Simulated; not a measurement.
# Optical spectrum of Lu2CF2 (model structure), level by level

How far do the settings move the optical read-outs of Lu2CF2 (model structure)? The cell was made here by substitution or stacking, whether or not such a phase is known.

Program: an electronic-structure code. Level of theory: DFT, PBE, plane-wave PAW, default files, scalar-relativistic, independent-particle optical response without local fields. Results are calculated unless marked as measured.

### Step 1. The structure

The cell holds 5 atoms: 2 Lu, 2 F and 1 C. Cell: a = 3.143 Å, b = 3.143 Å, c = 34.341 Å, α = 90.0°, β = 90.0°, γ = 60.0°. All Cl replaced by F in a single layer of Lu2CCl2. Vacuum lies along c. The height across the vacuum is the one that the program set for its solve, not the one typed.

### Step 2. Relaxation

The structure was built or cut out here, so it is relaxed before any spectrum is computed.

This step: DFT, PBE, plane-wave PAW, default files, scalar-relativistic, relaxation.

Contents of input.yaml:

```yaml
crystal:
  lattice:
    - [3.14258269, 0.0, 0.0]
    - [1.57129134, 2.72155644, 0.0]
    - [0.0, 0.0, 22.01544177]
  atoms:
    - { symbol: Lu, position: [0.66666667, 0.66666667, 0.55127201] }
    - { symbol: Lu, position: [0.33333333, 0.33333333, 0.44872799] }
    - { symbol: F, position: [0.66666667, 0.66666667, 0.38030197] }
    - { symbol: F, position: [0.33333333, 0.33333333, 0.61969803] }
    - { symbol: C, position: [0.0, 0.0, 0.5] }
  periodic: [true, true, false]
kpoints:
  mp_grid: { grid: [10, 10, 1] }
scf:
  occupations: { method: fermi_dirac, width: 0.05 }
hamiltonian:
  xc: pbe
  pseudopotentials: { kind: paw }
output:
  forces: true
  stress: true
relax:
  f_tol: 0.02
  max_steps: 50
  cell: {}
```

The run is started by

```console
> dft run input.yaml --threads 4 --pin off --max-ram 8192MiB --backend cpu --events-out ev --progress --plain --runs-dir out
```

Numbers of over 12 decimals in the logs are rounded to 6 here.

Output:

```text
[...]
cell:  # Å, volume = 360.0299 Å³
    - [3.479354, 3.196106835022255e-9, 0]
    - [1.739677, 3.013209, 0]
    - [0, 0, 34.340820]
  atoms:
    - { symbol: Lu, position: [0.666667, 0.666667, 0.359029] }
    - { symbol: Lu, position: [0.333333, 0.333333, 0.282058] }
    - { symbol: F, position: [0.666667, 0.666667, 0.247349] }
    - { symbol: F, position: [0.333333, 0.333333, 0.393737] }
    - { symbol: C, position: [0, 0, 0.320543] }
[key lines of the parts left out:]
SCF converged after 8 iterations
Free energy (F): -31338.763302 eV
Fermi energy:    -3.850669 eV
P = ½ c Tr σ = 0.0389 N/m
```

Elapsed: 20 s, on 4 threads of Intel Xeon 6975P-C (Granite Rapids), shared host; peak memory 0.84 GiB.

With the open boundary the program solves in a cell lengthened to 34.3 Å along the normal; volumes below are of that cell.

The steps of the relaxation:

| step | energy less that of the first step (eV) | largest force component (eV/Å) | volume (Å³) |
| --- | --- | --- | --- |
| 1 | 0.0000 | 9.2200 | 293.71 |
| 2 | -2.3194 | 0.9622 | 301.24 |
| 3 | -3.0656 | 0.5715 | 330.91 |
| 4 | -3.2747 | 0.1781 | 348.94 |
| 5 | -3.2828 | 0.0209 | 351.48 |
| 6 | -3.2827 | 0.0010 | 351.76 |
| 7* | -3.4222 | 0.0142 | 351.76 |
| 8 | -3.4349 | 0.0209 | 358.63 |
| 9 | -3.4344 | 0.0215 | 360.11 |
| 10 | -3.4344 | 0.0006 | 360.03 |
| 11* | -3.4398 | 0.0005 | 360.03 |

Relaxation steps marked * repeat the geometry before them on a plane-wave basis chosen anew for their cell, so energy and pressure can jump there.

The run keeps the 12 symmetry operations that it works with, so distortions that break them were not tested.

```
cell as run  before  after   change
      a (Å)   3.143  3.479  +10.7 %
      b (Å)   3.143  3.479  +10.7 %
```

The atoms that moved most (Å, along periodic axes as changes of fractional coordinates times the final cell, across vacuum about the mean position):

| atom | dx | dy | dz | length |
| --- | --- | --- | --- | --- |
| Lu2 | 0.000 | 0.000 | -0.193 | 0.193 |
| Lu1 | 0.000 | 0.000 | 0.193 | 0.193 |
| F4 | 0.000 | 0.000 | -0.122 | 0.122 |
| F3 | 0.000 | 0.000 | 0.122 | 0.122 |

Final coordinates:

```xyz
5
Lattice="3.4794 0.0000 0.0000 1.7397 3.0132 0.0000 0.0000 0.0000 34.3408" Properties=species:S:1:pos:R:3
Lu    3.4794    2.0088   12.3294
Lu    1.7397    1.0044    9.6861
F     3.4794    2.0088    8.4942
F     1.7397    1.0044   13.5213
C     0.0000    0.0000   11.0077
```

The relaxation ends with a largest force component of 4.8e-4 eV/Å.

### Step 3. Spectrum

With the density converged, the vertical transitions are summed over the zone.

This step: DFT, PBE, plane-wave PAW, default files, scalar-relativistic, independent-particle optical response without local fields.

Contents of input.yaml:

```yaml
crystal:
  lattice:
    - [3.4793540077, 3.2e-09, 0.0]
    - [1.7396770011, 3.013208961, 0.0]
    - [0.0, 0.0, 20.03]
  atoms:
    - { symbol: Lu, position: [0.6666666667, 0.6666666667, 0.5659825011] }
    - { symbol: Lu, position: [0.3333333333, 0.3333333333, 0.4340174989] }
    - { symbol: F, position: [0.6666666667, 0.6666666667, 0.3745112026] }
    - { symbol: F, position: [0.3333333333, 0.3333333333, 0.6254887974] }
    - { symbol: C, position: [0.0, 0.0, 0.5] }
kpoints:
  mp_grid: { grid: [9, 9, 1] }
scf:
  occupations: { method: fixed }
hamiltonian:
  xc: pbe
  pseudopotentials: { kind: paw }
output:
  optics:
    e_range: [0, 12]
    de: 0.05
    sigma: 0.1
    nscf_kmesh: { grid: [12, 12, 1] }
    bands: { spectra_wanted_up_to: 12 }
```

Output:

```text
[...]
Crystal: 5 atoms, lattice volume = 209.995 Å³
Basis set: ecut = 420 eV, 4069 PW (Γ)
Bands: 41, of which v1, the nominal top of the filled ones, is band 34 counted from 1 (33 counted from 0)
[...]
k-points: 12 of 81
[...]
SCF 1 converged in 12 iterations: F = -31338.763328 eV  dr2 = 9.57e-13
[...]
SCF converged after 12 iterations
Free energy (F): -31338.763328 eV
[...]
Fermi energy:    1.533698 eV
[...]
(head of the table of spectra)
# eps_inf(xx yy zz) = 3.781279 3.781279 2.673459
# eps_inf_bands = all
# eps_inf_summed_bands(xx yy zz) = 3.711694 3.711694 2.600668
# eps_inf_completed(xx yy zz) = 3.781279 3.781279 2.673459
# k_sum = mesh_cells
# eps2_relative_error = 0.0007
# eps_inf_relative_error = 0.0039
# f_sum_n_eff(xx yy zz) = 26.270139 26.270139 25.895296 of n_electrons = 68.000000
# f_sum_n_eff_momentum_only(xx yy zz) = 24.310745 24.310745 24.041372
# n_bands = 71
# n_bands_set_by = photon_energy
# valid_up_to_ev = 16.393624
# evaluated_top_ev = 76.150000
# all_electron_strengths = true
# band_completion = completed
# lanczos_steps = 10
# wanted_up_to_ev = 12.000000
# change_inside_cells = 0.0010 (estimated)
```

The job ended after 16 s (4 threads; peak memory 1.2 GiB; 59 s of CPU time).

Numbers from this step:

| Quantity | Value |
| --- | --- |
| static polarisability along x | 4.433 Å |
| onset (0.5 % absorbance, or the direct gap if higher) | 1.446 eV |
| strongest absorbance peak | 9.334 eV |
| peak absorbance | 19.26 % |
| least direct gap on the mesh | 1.446 eV |
| bands summed | 71 |
| spectra valid up to | 16.39 eV |
| program's estimate of the k-sum error in Im epsilon | 0.07 % |
| electrons in the f-sum | 26.27 |

The absorbance of the free sheet, E ∥ x or y has structure finer than the step of the table below, so its rows give means over 0.5 eV, whole bins alone (the curve runs from 0 to 12 eV). Peaks (eV: height): 2.90: 6.90, 3.50: 6.74, 6.85: 14.9, 9.35: 19.2.

Absorbance of the free sheet, E ∥ x or y against photon energy; means over each step:

photon energy (eV), absorbance of the free sheet, E ∥ x or y (%) and a bar:
```
      1.0        0.0 
      1.5        4.1 ########
      2.0        5.4 ##########
      2.5        5.0 #########
      3.0        5.1 ##########
      3.5        5.0 ##########
      4.0        3.3 ######
      4.5        3.0 ######
      5.0        5.0 #########
      5.5        4.9 #########
      6.0        6.4 ############
      6.5        6.4 ############
      7.0       13.0 #########################
      7.5       11.3 #####################
      8.0       10.6 ####################
      8.5        9.2 #################
      9.0       14.4 ###########################
      9.5       15.9 ##############################
     10.0       11.8 ######################
     10.5       11.9 ######################
     11.0       10.1 ###################
     11.5        8.0 ###############
```

### Step 4. Settings drawn wide

The geometry of step 3 again, with the band count changed.

A run with unusual but legal settings.

input.yaml, as its differences from that of step 3:

```diff
@@ -15,2 +15,3 @@
   occupations: { method: fixed }
+  n_extra_bands: 32
 hamiltonian:
```

Output:

```text
[...]
Crystal: 5 atoms, lattice volume = 209.995 Å³
Basis set: ecut = 420 eV, 4069 PW (Γ)
Bands: 66, of which v1, the nominal top of the filled ones, is band 34 counted from 1 (33 counted from 0)
[...]
k-points: 12 of 81
[...]
SCF 1 converged in 12 iterations: F = -31338.763328 eV  dr2 = 3.24e-12
[...]
SCF converged after 12 iterations
Free energy (F): -31338.763328 eV
[...]
Fermi energy:    1.533700 eV
[...]
(head of the table of spectra)
# eps_inf(xx yy zz) = 3.781280 3.781280 2.673459
# eps_inf_bands = all
# eps_inf_summed_bands(xx yy zz) = 3.711695 3.711695 2.600668
# eps_inf_completed(xx yy zz) = 3.781280 3.781280 2.673459
# k_sum = mesh_cells
# eps2_relative_error = 0.0007
# eps_inf_relative_error = 0.0039
# f_sum_n_eff(xx yy zz) = 26.270139 26.270139 25.895296 of n_electrons = 68.000000
# f_sum_n_eff_momentum_only(xx yy zz) = 24.310745 24.310745 24.041373
# n_bands = 71
# n_bands_set_by = photon_energy
# valid_up_to_ev = 16.393624
# evaluated_top_ev = 76.150000
# all_electron_strengths = true
# band_completion = completed
# lanczos_steps = 10
# wanted_up_to_ev = 12.000000
# change_inside_cells = 0.0010 (estimated)
```

Elapsed: 17 s, on 4 threads; peak memory 1.1 GiB; 59 s of CPU time.

The absorbance of the free sheet has structure finer than the step of the table below, so its rows give means over 0.25 eV, whole bins alone (the curve runs from 0 to 12 eV). Peaks (eV: height): base run 2.900: 6.90, 3.500: 6.74, 6.850: 14.9, 9.350: 19.2; settings drawn wide 2.900: 6.90, 3.500: 6.74, 6.850: 14.9, 9.350: 19.2.

The runs together. The absorbance of the free sheet by photon energy; means over each step:

```
photon energy (eV)  base run (%)  settings drawn wide (%)
              1.00             0                        0
              1.25         0.226                    0.226
              1.50          4.83                     4.83
              1.75          6.06                     6.06
              2.00          5.41                     5.41
              2.25          5.05                     5.05
              2.50          4.83                     4.83
              2.75          5.88                     5.88
              3.00          5.51                     5.51
              3.25          3.10                     3.10
              3.50          5.96                     5.96
              3.75          4.33                     4.33
              4.00          3.27                     3.27
              4.25          2.97                     2.97
              4.50          3.07                     3.07
              4.75          3.10                     3.10
              5.00          5.65                     5.65
              5.25          5.07                     5.07
              5.50          4.74                     4.74
              5.75          5.95                     5.95
              6.00          6.33                     6.33
              6.25          6.19                     6.19
              6.50          5.89                     5.89
              6.75          10.5                     10.5
              7.00          12.7                     12.7
              7.25          12.5                     12.5
              7.50          11.2                     11.2
              7.75          11.1                     11.1
              8.00          10.8                     10.8
              8.25          9.44                     9.44
              8.50          8.77                     8.77
              8.75          11.0                     11.0
              9.00          14.6                     14.6
              9.25          17.6                     17.6
              9.50          15.8                     15.8
              9.75          12.6                     12.6
             10.00          11.7                     11.7
             10.25          12.2                     12.2
             10.50          11.7                     11.7
             10.75          11.4                     11.4
             11.00          9.98                     9.98
             11.25          9.00                     9.00
             11.50          7.81                     7.81
             11.75          7.90                     7.90
```

The static polarisability stays at 4.43 Å, the least direct gap stays at 1.45 eV, the onset stays at 1.45 eV and the strongest peak stays at 9.33 eV, at about the same cost.

### Step 5. Coarser mesh, 6×6×1

The spectrum is a sum over the zone, so the mesh is the first thing to converge.

input.yaml, as its differences from that of step 4:

```diff
@@ -15,3 +15,2 @@
   occupations: { method: fixed }
-  n_extra_bands: 32
 hamiltonian:
@@ -24,3 +23,3 @@
     sigma: 0.1
-    nscf_kmesh: { grid: [12, 12, 1] }
+    nscf_kmesh: { grid: [6, 6, 1] }
     bands: { spectra_wanted_up_to: 12 }
```

Output:

```text
[...]
Crystal: 5 atoms, lattice volume = 209.995 Å³
Basis set: ecut = 420 eV, 4069 PW (Γ)
Bands: 41, of which v1, the nominal top of the filled ones, is band 34 counted from 1 (33 counted from 0)
[...]
k-points: 12 of 81
[...]
SCF 1 converged in 12 iterations: F = -31338.763328 eV  dr2 = 9.57e-13
[...]
SCF converged after 12 iterations
Free energy (F): -31338.763328 eV
[...]
Fermi energy:    1.533698 eV
[...]
(head of the table of spectra)
# eps_inf(xx yy zz) = 3.783550 3.783550 2.674190
# eps_inf_bands = all
# eps_inf_summed_bands(xx yy zz) = 3.713732 3.713732 2.601157
# eps_inf_completed(xx yy zz) = 3.783550 3.783550 2.674190
# k_sum = mesh_cells
# eps2_relative_error = 0.0027
# eps_inf_relative_error = 0.0041
# f_sum_n_eff(xx yy zz) = 26.287750 26.287750 25.905942 of n_electrons = 68.000000
# f_sum_n_eff_momentum_only(xx yy zz) = 24.316602 24.316602 24.047024
# n_bands = 71
# n_bands_set_by = photon_energy
# valid_up_to_ev = 16.393624
# evaluated_top_ev = 76.250000
# all_electron_strengths = true
# band_completion = completed
# lanczos_steps = 10
# wanted_up_to_ev = 12.000000
# change_inside_cells = 0.0021 (estimated)
```

The job ended after 7.8 s (4 threads; peak memory 0.99 GiB).

Read-outs, printed or worked out from the files:

| Property | Result |
| --- | --- |
| static polarisability along x | 4.437 Å |
| strongest absorbance peak | 9.335 eV |
| peak absorbance | 19.22 % |
| program's estimate of the k-sum error in Im epsilon | 0.27 % |
| electrons in the f-sum | 26.29 |

The absorbance of the free sheet has structure finer than the step of the table below, so its rows give means over 0.25 eV, whole bins alone (the curve runs from 0 to 12 eV). Peaks (eV: height): base run 2.900: 6.90, 3.500: 6.74, 6.850: 14.9, 9.350: 19.2; coarser mesh, 6×6×1 2.900: 6.91, 3.500: 6.73, 6.850: 14.9, 9.350: 19.2.

The runs together. The absorbance of the free sheet by photon energy; means over each step:

```csv
photon energy (eV),base run (%),"coarser mesh, 6×6×1 (%)"
1.00,0,0
1.25,0.226,0.225
1.50,4.83,4.82
1.75,6.06,6.06
2.00,5.41,5.41
2.25,5.05,5.06
2.50,4.83,4.84
2.75,5.88,5.88
3.00,5.51,5.52
3.25,3.10,3.11
3.50,5.96,5.97
3.75,4.33,4.34
4.00,3.27,3.27
4.25,2.97,2.97
4.50,3.07,3.07
4.75,3.10,3.11
5.00,5.65,5.66
5.25,5.07,5.07
5.50,4.74,4.74
5.75,5.95,5.95
6.00,6.33,6.34
6.25,6.19,6.20
6.50,5.89,5.90
6.75,10.5,10.5
7.00,12.7,12.7
7.25,12.5,12.5
7.50,11.2,11.2
7.75,11.1,11.1
8.00,10.8,10.8
8.25,9.44,9.45
8.50,8.77,8.79
8.75,11.0,11.0
9.00,14.6,14.6
9.25,17.6,17.6
9.50,15.8,15.8
9.75,12.6,12.6
10.00,11.7,11.7
10.25,12.2,12.2
10.50,11.7,11.7
10.75,11.4,11.4
11.00,9.98,10.00
11.25,9.00,9.00
11.50,7.81,7.80
11.75,7.90,7.91
```

The static polarisability hardly moves (4.433 to 4.437 Å), the least direct gap stays at 1.45 eV, the onset stays at 1.45 eV and the strongest peak stays at 9.33 eV, in 50 % of the base run's time.

(Part 1 of 2 ends here.)

[Logs are printed without paths, hosts, clocks, repeated set-up lines and the standing remarks that a program may print on its own settings, such as how far it seeks lower states.]

[Hosts, paths, dates, database ids (printed as entryN), source tags and the programs' standing remarks are cut or masked in the printed files.]
